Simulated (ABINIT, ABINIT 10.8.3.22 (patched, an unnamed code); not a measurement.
# Quasiparticle gap of MgS (F-43m) in ABINIT

How does a plane-wave GW calculation on MgS (F-43m) run from the first input to the gap?

Main program and level: ABINIT 10.8.3.22 (patched build); LDA and many-body steps on it, plane waves.

This is a report of a sequence of runs, with most program output left out.

## 1. The structure

It takes space group F-43m (No. 216, cubic). The conventional cell has a = 5.666 Å, b = 5.666 Å, c = 5.666 Å, α = 90.00°, β = 90.00°, γ = 90.00°. Nearest to Mg lie 4 S at 2.45 Å. Nearest to S lie 4 Mg at 2.45 Å. Farther neighbours and most contacts between anions are not listed.

The cell and positions are those that the Materials Project relaxed with its own functionals (PBE, PBE+U or r2SCAN), kept fixed. This is not the form that MgS usually takes at ambient conditions.

## 2. Ground state

This step: ABINIT 10.8.3.22 (patched build); DFT, LDA, plane waves, norm-conserving pseudopotentials.

The ground-state density comes first.

Contents of run.abi:

```
acell 3*1.0 Angstrom
rprim 
  -0.000000000000 2.833120046800 2.833120046800
  2.833120046800 -0.000000000000 2.833120046800
  2.833120046800 2.833120046800 -0.000000000000
ntypat 2
znucl 12 16
natom 2
typat 1 2
xred 
  0.000000000000 0.000000000000 0.000000000000
  0.750000000000 0.750000000000 0.750000000000
pp_dirpath "pseudos"
pseudos "Mg.upf, S.upf"
ecut 38
ngkpt 6 6 6
nshiftk 1
shiftk 0 0 0
kptopt 1
chksymbreak 0
nband 13
occopt 1
tolvrs 1e-10
nstep 60
prtwf 0
optforces 0
optstress 0
indata_prefix "in"
outdata_prefix "out"
tmpdata_prefix "tmp"
```

The run is started by

```sh
abinit run.abi > log
```

It took 23 s on 1 MPI rank of Arm Neoverse V1, shared host; peak memory 0.08 GiB.

This step gave:

```
total energy               : -1916.8373 eV
gap                        : 3.165 eV
k of the valence top       : 0, 0, 0
k of the conduction bottom : 0, 0, 0
least direct gap           : 3.165 eV
```

The gap is direct, at Γ.

## 3. Bands along the symmetry lines

Levels along a band path, at the cheap level, show where the edges lie and whether the meshes to come will hold them.

Contents of run.abi:

```
acell 3*1.0 Angstrom
rprim 
  -0.000000000000 2.833120046800 2.833120046800
  2.833120046800 -0.000000000000 2.833120046800
  2.833120046800 2.833120046800 -0.000000000000
ntypat 2
znucl 12 16
natom 2
typat 1 2
xred 
  0.000000000000 0.000000000000 0.000000000000
  0.750000000000 0.750000000000 0.750000000000
pp_dirpath "pseudos"
pseudos "Mg.upf, S.upf"
ecut 38
iscf -2
irdden 1
kptopt 0
nkpt 50
kpt 
  0.00000000 0.00000000 0.00000000
  -0.06250000 -0.06250000 0.00000000
  -0.12500000 -0.12500000 0.00000000
  -0.18750000 -0.18750000 0.00000000
  -0.25000000 -0.25000000 0.00000000
  -0.31250000 -0.31250000 0.00000000
  -0.37500000 -0.37500000 0.00000000
  -0.43750000 -0.43750000 0.00000000
  -0.50000000 -0.50000000 0.00000000
  -0.48437500 -0.48437500 0.03125000
  -0.46875000 -0.46875000 0.06250000
  -0.45312500 -0.45312500 0.09375000
  -0.43750000 -0.43750000 0.12500000
  -0.42187500 -0.42187500 0.15625000
  -0.40625000 -0.40625000 0.18750000
  -0.39062500 -0.39062500 0.21875000
  -0.37500000 -0.37500000 0.25000000
  -0.37500000 0.00000000 0.37500000
  -0.32812500 0.00000000 0.32812500
  -0.28125000 0.00000000 0.28125000
  -0.23437500 0.00000000 0.23437500
  -0.18750000 0.00000000 0.18750000
  -0.14062500 0.00000000 0.14062500
  -0.09375000 0.00000000 0.09375000
  -0.04687500 0.00000000 0.04687500
  0.00000000 0.00000000 0.00000000
  0.00000000 0.00000000 0.06250000
  0.00000000 0.00000000 0.12500000
  0.00000000 0.00000000 0.18750000
  0.00000000 0.00000000 0.25000000
  0.00000000 0.00000000 0.31250000
  0.00000000 0.00000000 0.37500000
  0.00000000 0.00000000 0.43750000
  0.00000000 0.00000000 0.50000000
  -0.06250000 -0.03125000 0.46875000
  -0.12500000 -0.06250000 0.43750000
  -0.18750000 -0.09375000 0.40625000
  -0.25000000 -0.12500000 0.37500000
  -0.31250000 -0.15625000 0.34375000
  -0.37500000 -0.18750000 0.31250000
  -0.43750000 -0.21875000 0.28125000
  -0.50000000 -0.25000000 0.25000000
  -0.50000000 -0.28125000 0.21875000
  -0.50000000 -0.31250000 0.18750000
  -0.50000000 -0.34375000 0.15625000
  -0.50000000 -0.37500000 0.12500000
  -0.50000000 -0.40625000 0.09375000
  -0.50000000 -0.43750000 0.06250000
  -0.50000000 -0.46875000 0.03125000
  -0.50000000 -0.50000000 0.00000000
istwfk *1
nband 15
nbdbuf 2
tolwfr 1e-08
nstep 40
prtwf 0
prtvol 0
indata_prefix "in"
outdata_prefix "out"
tmpdata_prefix "tmp"
```

The run is started by

```sh
abinit run.abi > log
```

Wall time 35 s (1 MPI rank); peak memory 0.1 GiB.

Numbers from this step:

| Item | Value |
| --- | --- |
| gap | 3.165 eV |
| k of the valence top | 0, 0, 0 |
| k of the conduction bottom | 0, 0, 0 |
| least direct gap | 3.165 eV |

The gap is 3.165 eV, as in the run before at this level.

The electronic bands at the labelled points (eV, zero at the top of the highest filled band; v1 is the highest filled band, c1 the lowest empty one):

| point | v4 | v3 | v2 | v1 | c1 | c2 | c3 | c4 |
| --- | --- | --- | --- | --- | --- | --- | --- | --- |
| Γ | -11.25 | 0.00 | 0.00 | 0.00 | 3.17 | 7.74 | 7.74 | 7.74 |
| halfway | -10.82 | -1.80 | -0.58 | -0.58 | 4.93 | 6.29 | 8.20 | 9.26 |
| X | -10.33 | -2.88 | -1.05 | -1.05 | 3.66 | 5.42 | 10.85 | 12.00 |
| halfway | -10.32 | -2.79 | -1.37 | -1.00 | 3.99 | 5.81 | 10.31 | 11.13 |
| U | -10.34 | -2.55 | -1.92 | -0.83 | 4.62 | 6.77 | 9.33 | 9.96 |
| jump to K | -10.34 | -2.55 | -1.92 | -0.83 | 4.62 | 6.77 | 9.33 | 9.96 |
| halfway | -10.79 | -2.08 | -0.88 | -0.16 | 5.58 | 7.05 | 7.54 | 8.36 |
| Γ | -11.25 | 0.00 | 0.00 | 0.00 | 3.17 | 7.74 | 7.74 | 7.74 |
| halfway | -10.93 | -1.91 | -0.18 | -0.18 | 4.71 | 7.56 | 7.96 | 7.96 |
| L | -10.55 | -3.20 | -0.33 | -0.33 | 4.85 | 7.45 | 7.45 | 8.36 |
| halfway | -10.44 | -2.85 | -1.33 | -0.66 | 5.85 | 6.26 | 8.51 | 8.67 |
| W | -10.32 | -2.36 | -1.88 | -1.36 | 5.35 | 7.70 | 7.98 | 8.30 |
| halfway | -10.32 | -2.70 | -1.39 | -1.22 | 4.35 | 6.14 | 9.79 | 9.94 |
| X | -10.33 | -2.88 | -1.05 | -1.05 | 3.66 | 5.42 | 10.85 | 12.00 |

## 4. Empty states on the mesh, 4×4×4 mesh, 89 bands

The sums over transitions need many empty states on a uniform mesh; this step solves for them.

Contents of run.abi:

```
acell 3*1.0 Angstrom
rprim 
  -0.000000000000 2.833120046800 2.833120046800
  2.833120046800 -0.000000000000 2.833120046800
  2.833120046800 2.833120046800 -0.000000000000
ntypat 2
znucl 12 16
natom 2
typat 1 2
xred 
  0.000000000000 0.000000000000 0.000000000000
  0.750000000000 0.750000000000 0.750000000000
pp_dirpath "pseudos"
pseudos "Mg.upf, S.upf"
ecut 38
ngkpt 4 4 4
nshiftk 1
shiftk 0 0 0
kptopt 1
chksymbreak 0
iscf -2
irdden 1
istwfk *1
nband 89
nbdbuf 8
tolwfr 1e-09
nstep 60
prtvol 0
indata_prefix "in"
outdata_prefix "out"
tmpdata_prefix "tmp"
```

The run is started by

```sh
abinit run.abi > log
```

Elapsed: 55 s, on 1 MPI rank; peak memory 0.1 GiB.

This step gave:

```yaml
gap: 3.165 eV
k_of_the_valence_top: 0, 0, 0
k_of_the_conduction_bottom: 0, 0, 0
least_direct_gap: 3.165 eV
k_points_computed: 8
lowest_point_of_the_top_converged_band_above_the_valence_top: 71.2669 eV
```

On this mesh the gap is 3.165 eV.

## 5. Screening, 4×4×4 mesh, 81 bands, screening to 176.9 eV

The RPA dielectric matrix is built and inverted for each q.

This step: RPA screening on LDA, plane waves, norm-conserving pseudopotentials.

Changes to run.abi since step 4:

```diff
@@ -20,10 +20,11 @@
 chksymbreak 0
-iscf -2
-irdden 1
 istwfk *1
-nband 89
-nbdbuf 8
-tolwfr 1e-09
-nstep 60
-prtvol 0
+occopt 1
+irdwfk 1
+optdriver 3
+nband 81
+ecuteps 6.5
+inclvkb 2
+awtr 1
+symchi 1
 indata_prefix "in"
```

The run is started by

```sh
abinit run.abi > log
```

Elapsed: 59 s, on 1 MPI rank; peak memory 0.37 GiB.

Numbers from this step:

```yaml
eps_infinity_with_local_fields_on_this_mesh_along_the_program_s_q_direction: 4.380
the_same_without_local_fields: 5.154
plasma_frequency: 22.02 eV
plane_waves_in_the_screening_matrix: 259
```

Local fields lower ε∞ by 15 %. On a Γ-centred mesh this coarse the value itself is usually too large, while a short band sum pulls it down.

## 6. Self-energy, 4×4×4 mesh, 81 bands, screening to 176.9 eV

The self-energy is evaluated for the states that the input lists, and the levels follow from it, in one-shot runs by the linearised quasiparticle equation.

This step: G0W0 on LDA, plane waves, norm-conserving pseudopotentials.

Changes to run.abi since step 5:

```diff
@@ -23,8 +23,15 @@
 irdwfk 1
-optdriver 3
+optdriver 4
 nband 81
+gwcalctyp 0
+ecutsigx 38
+symsigma 1
+nkptgw 1
+kptgw 
+  0.0000000000 0.0000000000 0.0000000000
+bdgw 
+  6 12
 ecuteps 6.5
-inclvkb 2
-awtr 1
-symchi 1
+irdscr 1
+ppmodel 1
 indata_prefix "in"
```

The run is started by

```sh
abinit run.abi > log
```

The job ended after 18 s (1 MPI rank; peak memory 0.4 GiB).

Numbers from this step:

| Quantity | Value |
| --- | --- |
| G0W0 gap on the points computed | 5.002 eV |
| starting gap on the mesh | 3.165 eV |
| k of the valence top | 0, 0, 0 |
| k of the conduction bottom | 0, 0, 0 |
| Z at the valence top | 0.778 |
| Z at the conduction bottom | 0.816 |
| least direct G0W0 gap on the computed points | 5.002 eV |

The gap on the mesh goes from 3.17 eV to 5.00 eV, a correction of +1.84 eV.

Limits: finite bands, cutoff and mesh; coarse k mesh. v1 is the top filled band, c1 the lowest empty one. The levels before and after the correction (eV, zero at the valence-band top of each column):

|  | conduction bottom | valence top |
| --- | --- | --- |
| Kohn-Sham | 3.17 | 0.00 |
| G0W0 | 5.00 | 0.00 |

|  | level | energy (eV) |
| --- | --- | --- |
| Kohn-Sham | Γ v3-v1 | 0.000 |
| Kohn-Sham | Γ c1 | 3.165 |
| Kohn-Sham | Γ c2-c4 | 7.736 |
| G0W0 | Γ v3-v1 | 0.000 |
| G0W0 | Γ c1 | 5.002 |
| G0W0 | Γ c2-c4 | 10.044 |

## 7. Where the time went

Times are wall times on 1 MPI rank of Arm Neoverse V1, shared host, good to a factor of about two.

| step | time | share | memory (GiB) |
| --- | --- | --- | --- |
| ground state | 23 s | 12 % | 0.08 |
| bands along the symmetry lines | 35 s | 18 % | 0.1 |
| empty states on the mesh | 55 s | 29 % | 0.1 |
| screening | 59 s | 31 % | 0.37 |
| self-energy | 18 s | 9 % | 0.4 |

## 8. Outcome

| Property | Result |
| --- | --- |
| LDA gap | 3.17 eV, direct |
| G0W0 gap on the mesh | 5.00 eV |
| GW settings | 4×4×4 mesh, 81 bands, screening to 176.9 eV, Godby-Needs plasmon pole |
| known limits | not at the basis limit; coarse k mesh |

**Reading.** G0W0 moves the gap on the mesh from 3.17 eV to 5.00 eV (+1.84 eV), with Z of 0.78 and 0.82 at the edges. Local fields lower the RPA ε∞ on this mesh from 5.15 to 4.38; a Γ-centred mesh this coarse tends to raise both, most where the direct gap is narrow, while a short band sum lowers them. Only 1 of the mesh's irreducible points was corrected, so a valley elsewhere could overtake. Bands and cutoff are finite, so the gap is not at the basis limit. The miss can reach some tenths of an eV and take either sign; the mesh is an error of its own. In the G0W0 run levels were corrected at 1 k point alone, so a gap called «on the mesh» is the least over those, and an edge elsewhere would be missed. The 4×4×4 mesh is coarse for this cell, which bears on the long-range parts of exchange and screening.

[Paths, hosts, dates, memory and timing lines, banners, echoed tables and standing remarks are left out of the program output.]

[Logs are printed without paths, hosts, clocks, repeated set-up lines and the standing remarks that a program may print on its own settings, such as how far it seeks lower states.]

[Runs of the session that timed out or met a known fault of the program may be left out.]

[Hosts, paths, dates, database ids (printed as entryN), source tags and the programs' standing remarks are cut or masked in the printed files.]

[G0W0 gaps are taken among the corrected bands and points alone; a level outside them can change the order at an edge.]

[Where the unnamed code stands beside ABINIT at settings called matched, ABINIT's density can come from a denser mesh and the files from another edition; pairs whose starting gaps differed by over 0.03 eV were left out, so agreement reads better than it is.]
